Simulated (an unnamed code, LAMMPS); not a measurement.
**Structural relaxation of amorphous 64SiO2-25Y2O3-11Al2O3 (mol %) (164 atoms)**

Wanted: the relaxed structure of amorphous 64SiO2-25Y2O3-11Al2O3 (mol %) (164 atoms) and its electronic structure.

Program: the unnamed code. Level of theory: Kohn-Sham DFT, PBE, PAW (set soft_2), plane waves. Results are calculated unless marked as measured.

Report form: the programs' logs are mostly left out.

### 1. Set-up

The cell holds 164 atoms: 28 Si, 22 Y, 10 Al and 104 O. Its edges and angles: a = 13.250 Å, b = 13.250 Å, c = 13.250 Å, α = 90.0°, β = 90.0°, γ = 90.0°. 164 atoms (28 Si, 22 Er, 10 Al, 104 O) placed at random at 4.5 g/cm³, melted at 5000 K for 10 ps at fixed volume with the Morse and Coulomb pair potential with partial charges (Pedone, Malavasi, Menziani, Cormack and Segre, J. Phys. Chem. B 110, 11780 (2006)). Quenched from 5000 K to 300 K at 300 K/ps and fixed volume, held 10 ps at zero pressure, then minimised at fixed cell. Then Er was replaced by Y and the cell scaled by 1.01 (the potential has no terms for the new elements, so the cell is a start for a DFT relaxation).

Before any run, some limits are plain. The quench rate of 300 K/ps is many orders above laboratory rates, so the cell is likely richer in defects and strain than a real sample. The network of bonds at the start is that of the classical potential that made the cell. Sampling is at Γ alone, for a cell whose shortest periodic width is 13 Å.

### 2. How the cell was made

A classical potential supplies the starting structure, since it reaches far longer times than DFT.

This step: classical MD, Morse and Coulomb pair potential with partial charges (Pedone, Malavasi, Menziani, Cormack and Segre, J. Phys. Chem. B 110, 11780 (2006)) (LAMMPS 22 Jul 2025 - Update 4).

in.lmp reads:

```
# melt-quench of Si28Er22Al10O104
units metal
atom_style charge
boundary p p p
region box block 0 13.3129 0 13.3129 0 13.3129
create_box 4 box
mass 1 28.0850   # Si
mass 2 167.2590   # Er
mass 3 26.9815   # Al
mass 4 15.9990   # O
create_atoms 1 random 28 422297 NULL overlap 1.5 maxtry 2000
create_atoms 2 random 22 422304 NULL overlap 1.5 maxtry 2000
create_atoms 3 random 10 422311 NULL overlap 1.5 maxtry 2000
create_atoms 4 random 104 422318 NULL overlap 1.5 maxtry 2000
pair_style hybrid/overlay pedone 5.5 coul/long 8.0
pair_coeff * * coul/long
pair_coeff 1 4 pedone 0.340554 2.006700 2.100000 1   # Si-O
pair_coeff 2 4 pedone 0.040448 2.294078 2.837722 3   # Er-O
pair_coeff 3 4 pedone 0.361581 1.900442 2.164818 0.9   # Al-O
pair_coeff 4 4 pedone 0.042395 1.379316 3.618701 22   # O-O
set type 1 charge 2.4
set type 2 charge 1.8
set type 3 charge 1.8
set type 4 charge -1.2
kspace_style pppm 1.0e-4
neigh_modify delay 0 every 1 check yes
thermo_style custom step time temp pe press density
thermo_modify norm yes
timestep 0.002
thermo 100
min_style cg
minimize 1e-4 1e-4 200 2000
reset_timestep 0
velocity all create 5000 422298 mom yes dist gaussian
# [... 14 lines left out ...]
thermo 1666
fix md all npt temp 300 300 0.2 iso 0 0 2
run 5000 post no
unfix md
thermo 100
min_style cg
minimize 0 1e-3 2000 20000
write_dump all custom glass.dump id type xs ys zs modify sort id
```

Launch:

```sh
lmp -in in.lmp -log none -nocite
```

### 3. Single point at the start

The forces at the start show how far the geometry lies from a minimum of this functional.

input.yaml reads:

```yaml
crystal:
  lattice:
    - [13.2503, 0.0, 0.0]
    - [0.0, 13.2503, 0.0]
    - [0.0, 0.0, 13.2503]
  atoms:
    - { symbol: Si, position: [0.31948, 0.81984, 0.60563] }
    - { symbol: Si, position: [0.75154, 0.00861, 0.31622] }
    - { symbol: Si, position: [0.1096, 0.83758, 0.10274] }
    - { symbol: Si, position: [0.94552, 0.76516, 0.70432] }
    - { symbol: Si, position: [0.83696, 0.22436, 0.56524] }
    - { symbol: Si, position: [0.88123, 0.46083, 0.79848] }
    - { symbol: Si, position: [0.54414, 0.84006, 0.64377] }
    - { symbol: Si, position: [0.83716, 0.37264, 0.99289] }
    - { symbol: Si, position: [0.42161, 0.46722, 0.93632] }
    - { symbol: Si, position: [0.50803, 0.52882, 0.58368] }
    - { symbol: Si, position: [0.0261, 0.97023, 0.60757] }
    - { symbol: Si, position: [0.14455, 0.06905, 0.11379] }
    - { symbol: Si, position: [0.30002, 0.99163, 0.2709] }
    - { symbol: Si, position: [0.044, 0.55571, 0.66468] }
    - { symbol: Si, position: [0.26745, 0.46262, 0.10775] }
    - { symbol: Si, position: [0.99902, 0.37694, 0.52152] }
    - { symbol: Si, position: [0.53365, 0.08152, 0.5925] }
    - { symbol: Si, position: [0.88228, 0.1366, 0.95938] }
    - { symbol: Si, position: [0.09159, 0.77951, 0.88518] }
    - { symbol: Si, position: [0.29826, 0.06883, 0.62628] }
    - { symbol: Si, position: [0.72625, 0.9972, 0.84503] }
    - { symbol: Si, position: [0.1983, 0.3422, 0.78759] }
    - { symbol: Si, position: [0.17026, 0.86401, 0.441] }
    - { symbol: Si, position: [0.37195, 0.50065, 0.32389] }
    - { symbol: Si, position: [0.49098, 0.00485, 0.37626] }
    - { symbol: Si, position: [0.81549, 0.39453, 0.21986] }
    - { symbol: Si, position: [0.51921, 0.19296, 0.12602] }
    - { symbol: Si, position: [0.03298, 0.72205, 0.30388] }
    - { symbol: "Y", position: [0.71856, 0.23872, 0.75688] }
    - { symbol: "Y", position: [0.7716, 0.93324, 0.57582] }
    - { symbol: "Y", position: [0.61999, 0.55814, 0.82564] }
    - { symbol: "Y", position: [0.54367, 0.74337, 0.40554] }
    [... 126 atom lines left out ...]
    - { symbol: O, position: [0.84081, 0.79783, 0.51419] }
    - { symbol: O, position: [0.40727, 0.55302, 0.85444] }
    - { symbol: O, position: [0.13008, 0.31943, 0.26236] }
    - { symbol: O, position: [0.9879, 0.52195, 0.7745] }
    - { symbol: O, position: [0.43664, 0.59598, 0.28594] }
    - { symbol: O, position: [0.56993, 0.27749, 0.05139] }
kpoints:
  mp_grid: { grid: [1, 1, 1] }
hamiltonian:
  xc: pbe
scf:
  occupations: { method: fermi_dirac, width: 0.025 }
output:
  forces: true
  stress: true
  populations: true
  dos:
    method: { smearing: { sigma: 0.1 } }
    de: 0.1
    projected: { site_lists: { Al: [Al], O: [O], Si: [Si], "Y": ["Y"] } }
  eigenvalues: true
```

Launch:

```sh
dft run input.yaml --threads 4 --pin off --max-ram 8192MiB --backend cpu --events-out ev --progress --plain --runs-dir out
```

It took 72 s on 4 threads of Arm Neoverse V2, shared host; peak memory 3.9 GiB.

Numbers from this run:

| Quantity | Value |
| --- | --- |
| free energy | -167088.2939 eV |
| free energy per atom | -1018.8311 eV/atom |
| SCF cycles | 10 |
| pressure | 0.3781 GPa |
| r.m.s. force component | 0.75 eV/Å |
| longest force | 2.728 eV/Å |
| Fermi energy | 6.92 eV |
| gap (highest filled to lowest empty level) | 2.798 eV |
| spilling of the projection | 0.008798 |

The r.m.s. force component of 0.75 eV/Å and the pressure of 0.38 GPa set the starting point.

Neighbours are counted within 2.12 Å (O-Si), 3.12 Å (O-Y), 2.27 Å (O-Al).

Length of the force by element and coordination:

```csv
element,coordination,atoms,mean length of the force (eV/Å),spread,least,most
Al,all,10,0.921,0.300,0.513,1.39
O,all,104,1.21,0.518,0.223,2.73
O,2,35,1.29,0.582,0.285,2.73
O,3,64,1.16,0.476,0.223,2.29
O,4,5,1.33,0.481,0.743,1.91
Si,all,28,1.40,0.484,0.387,2.40
Y,all,22,0.970,0.452,0.337,2.18
Y,5,7,0.782,0.285,0.389,1.29
Y,6,11,1.15,0.474,0.585,2.18
Y,7,3,0.893,0.442,0.337,1.42
Y,8,1,0.490,0,0.490,0.490
```

### 4. Cell and atoms relaxed

The cell is relaxed with the atoms, since the starting lattice needn't suit this functional.

input.yaml, the sections that differ from step 3:

```yaml
output:
  forces: true
relax:
  f_tol: 0.05
  max_steps: 177
  cell: {}
# crystal, kpoints, hamiltonian, scf: as in step 3
```

Elapsed: 23 min, on 4 threads; peak memory 3.9 GiB.

Step by step (22 of 31):

```csv
step,energy less that of the first step (eV),largest force component (eV/Å),pressure (GPa),volume (Å³)
1,0.0000,2.5661,0.38,2326.36
2,-3.9782,1.5670,2.34,2268.62
4,-5.9832,0.3377,0.04,2290.74
5,-6.2338,0.2960,-0.06,2289.56
7,-6.3905,0.1567,0.01,2285.62
8,-6.4132,0.1400,0.00,2285.45
10,-6.4347,0.1138,0.00,2286.15
11,-6.4392,0.1349,-0.02,2285.73
12,-6.4480,0.0433,0.00,2285.88
14,-6.4225,0.2705,-0.02,2284.90
15,-6.4499,0.0953,0.03,2283.58
17,-6.4719,0.2312,0.00,2281.18
18,-6.4834,0.4402,-0.09,2279.26
20,-6.5252,0.2683,-0.05,2283.37
21,-6.5530,0.5308,0.02,2281.02
22,-6.5240,0.2724,-0.02,2284.46
24,-6.5809,0.0617,0.00,2282.39
25,-6.5582,0.2017,0.00,2280.79
27,-6.5904,0.0202,0.00,2282.30
28*,-6.5833,0.0202,0.00,2282.30
30,-6.5841,0.0392,0.00,2282.25
31*,-6.5839,0.0392,0.00,2282.25
```

Relaxation steps marked * repeat the geometry before them on a plane-wave basis chosen anew for their cell, so energy and pressure can jump there. Other such steps can lie between the rows shown. Relaxation steps 9, 14, 22, 25, 29 were tried and not accepted.

```csv
cell as run,before,after,change
a (Å),13.250,13.231,-0.1 %
b (Å),13.250,12.880,-2.8 %
c (Å),13.250,13.425,+1.3 %
α (°),90.00,92.77,+3.1 %
β (°),90.00,87.18,-3.1 %
γ (°),90.00,90.88,+1.0 %
volume (Å³/atom),14.19,13.92,-1.9 %
```

The atoms that moved most (Å, as changes of fractional coordinates times the final cell):

```csv
atom,dx,dy,dz,length
O119,-0.103,0.235,0.640,0.690
O164,-0.598,0.128,-0.141,0.628
O116,-0.019,0.105,0.616,0.625
Y39,-0.194,0.151,-0.546,0.599
O134,-0.467,0.214,0.194,0.549
Y50,-0.157,-0.488,-0.154,0.535
O65,-0.078,0.504,0.077,0.516
O158,0.450,-0.070,0.236,0.513
```

The relaxation changed the energy by -40.1 meV/atom, and atoms moved by 0.27 Å r.m.s., 0.69 Å at most.

### 5. Structure statistics after relaxation

Bonds before and after, by the cutoffs listed below:

```csv
pair,bonds before,bonds after,mean before (Å),mean after (Å),spread before (Å),spread after (Å)
O-Si,112,112,1.630,1.644,0.039,0.031
O-Y,127,132,2.370,2.358,0.185,0.201
O-Al,40,40,1.766,1.776,0.051,0.037
```

Density 3.40 g/cm³, 13.92 Å³ an atom.

Pair distribution functions g(r), in bins of 0.2 Å:

```csv
r (Å),total,O-O,O-Si,O-Y,O-Al,Si-Si,Si-Y
1.50,0.33,0.00,1.51,0.00,0.00,0.00,0.00
1.70,3.18,0.00,11.47,0.00,9.00,0.00,0.00
1.90,0.16,0.00,0.00,0.00,2.06,0.00,0.00
2.10,0.42,0.00,0.00,2.45,0.00,0.00,0.00
2.30,0.75,0.00,0.00,4.39,0.00,0.00,0.00
2.50,0.65,0.83,0.00,1.89,0.00,0.00,0.00
2.70,1.61,3.69,0.04,0.60,0.13,0.00,0.00
2.90,0.85,1.60,0.04,0.29,0.10,1.64,0.51
3.10,0.94,1.27,0.42,0.29,0.27,3.42,1.06
3.30,0.91,1.00,0.66,0.36,1.21,1.31,1.86
3.50,1.02,0.85,1.10,0.40,1.35,0.00,3.81
3.70,0.88,0.54,1.12,0.84,0.70,0.34,2.35
3.90,1.03,0.71,1.52,1.12,1.39,0.60,1.18
4.10,1.12,0.73,1.95,1.28,1.34,0.68,0.27
4.30,1.08,0.67,1.64,1.19,1.98,1.26,0.32
4.50,0.96,0.80,0.91,1.25,1.38,0.58,1.08
4.70,1.08,1.15,0.77,1.48,0.95,1.56,0.81
4.90,1.08,1.29,0.63,1.39,0.69,0.96,0.80
5.10,1.04,1.30,0.82,1.06,0.47,1.43,0.85
5.30,1.00,1.25,0.85,0.67,0.84,1.08,0.68
5.50,0.90,1.04,0.78,0.73,0.87,1.22,0.83
5.70,1.01,1.01,1.15,0.87,1.02,1.21,0.86
5.90,0.97,0.92,0.95,0.90,1.28,0.47,1.48
6.10,1.00,0.94,1.21,0.79,0.92,0.81,1.42
6.30,0.94,0.83,1.13,0.94,0.97,0.82,1.15
```

Bonds by pair of elements; cutoffs follow the first minimum of g(r), held within bounds set by covalent radii, and pairs that aren't listed don't count as bonded:

```csv
pair A-B,cutoff (Å),bonds,mean length (Å),spread (Å),shortest (Å),B about A,A about B
O-Si,2.08,112,1.64,0.031,1.58,1.08,4
O-Y,3,132,2.36,0.201,2.06,1.27,6
O-Al,2.27,40,1.78,0.037,1.72,0.385,4
```

How many atoms have how many bonded neighbours:

```csv
element,mean,2,3,4,5,6,7
Al,4,0,0,10,0,0,0
O,2.73,34,64,6,0,0,0
Si,4,0,0,28,0,0,0
Y,6,0,0,0,5,12,5
```

Bond angles, per cent of each kind in bins of 5°:

```csv
angle (°),O-Y-O,O-Si-O,Si-O-Y,O-Al-O,Y-O-Y
50–55,0.3,0.0,0.0,0.0,0.0
55–60,1.2,0.0,0.0,0.0,0.0
60–65,3.6,0.0,0.0,0.0,0.0
65–70,3.6,0.0,0.0,0.0,0.0
70–75,8.4,0.0,0.0,0.0,0.0
75–80,9.0,0.0,0.0,0.0,0.0
80–85,9.8,0.0,1.9,0.0,5.2
85–90,9.0,0.0,2.8,0.0,3.5
90–95,6.9,0.6,4.7,8.3,6.9
95–100,4.8,6.6,9.3,13.3,15.5
100–105,4.8,11.9,9.3,23.3,17.2
105–110,5.4,37.5,2.8,8.3,12.1
110–115,3.0,27.4,5.6,23.3,8.6
115–120,2.7,12.5,12.1,10.0,12.1
120–125,3.6,3.6,12.1,3.3,3.5
125–130,2.7,0.0,10.3,1.7,6.9
130–135,3.3,0.0,7.5,8.3,0.0
135–140,2.1,0.0,6.5,0.0,5.2
140–145,3.0,0.0,4.7,0.0,1.7
145–150,3.0,0.0,4.7,0.0,0.0
150–155,3.0,0.0,0.0,0.0,0.0
155–160,2.1,0.0,2.8,0.0,0.0
160–165,0.6,0.0,0.9,0.0,1.7
165–170,3.9,0.0,0.9,0.0,0.0
170–175,0.3,0.0,0.9,0.0,0.0
175–180,0.3,0.0,0.0,0.0,0.0
```

Bond angles (no mean is given where the spread exceeds 20°):

```csv
angle,count,mean (°),spread (°)
O-Y-O,335,-,-
O-Si-O,168,109,5.7
Si-O-Y,107,120,19.5
O-Al-O,60,109,11
Y-O-Y,58,109,15.7
```

Oxygen atoms by the number of network formers (Si, P, Ge, B, Al, As, Ga) bound to them:

```csv
network formers bound to O,O atoms,per cent
0,4,3.8
1,48,46.2
2,52,50
```

Network units: each former by its oxygen neighbours and how many of them bridge to another former:

```csv
former,O neighbours,bridging O,atoms
Si,4,0,1
Si,4,1,2
Si,4,2,7
Si,4,3,14
Si,4,4,4
Al,4,2,3
Al,4,3,4
Al,4,4,3
```

Bond length by coordination (bonds to H left out):

```csv
element,coordination,atoms,mean bond length (Å)
O,2,34,1.74
O,3,64,2.05
O,4,6,2.29
Y,5,5,2.27
Y,6,12,2.36
Y,7,5,2.42
```

First main peaks of g(r), for some of the pairs, lie near 2.7 Å (O-O), 1.6 Å (O-Si), 2.3 Å (O-Y), 1.8 Å (O-Al), 3.0 Å (Si-Si) and 3.5 Å (Si-Y). By these cutoffs all Al atoms have 4, 62 % of O atoms have 3, all Si atoms have 4 and 55 % of Y atoms have 6 bonded neighbours. Counting bonds to Si and Al alone, not to Y, 50 % of the oxygens join two of these atoms and 46 % one; 4 % join none. The commonest Si unit has 4 oxygens, 3 of them shared with other formers (14 of 28 atoms).

(Continued in part 2 of 2.)

[Logs are printed without paths, hosts, clocks, repeated set-up lines and the standing remarks that a program may print on its own settings, such as how far it seeks lower states.]

[Hosts, paths, dates, database ids (printed as entryN), source tags and the programs' standing remarks are cut or masked in the printed files.]
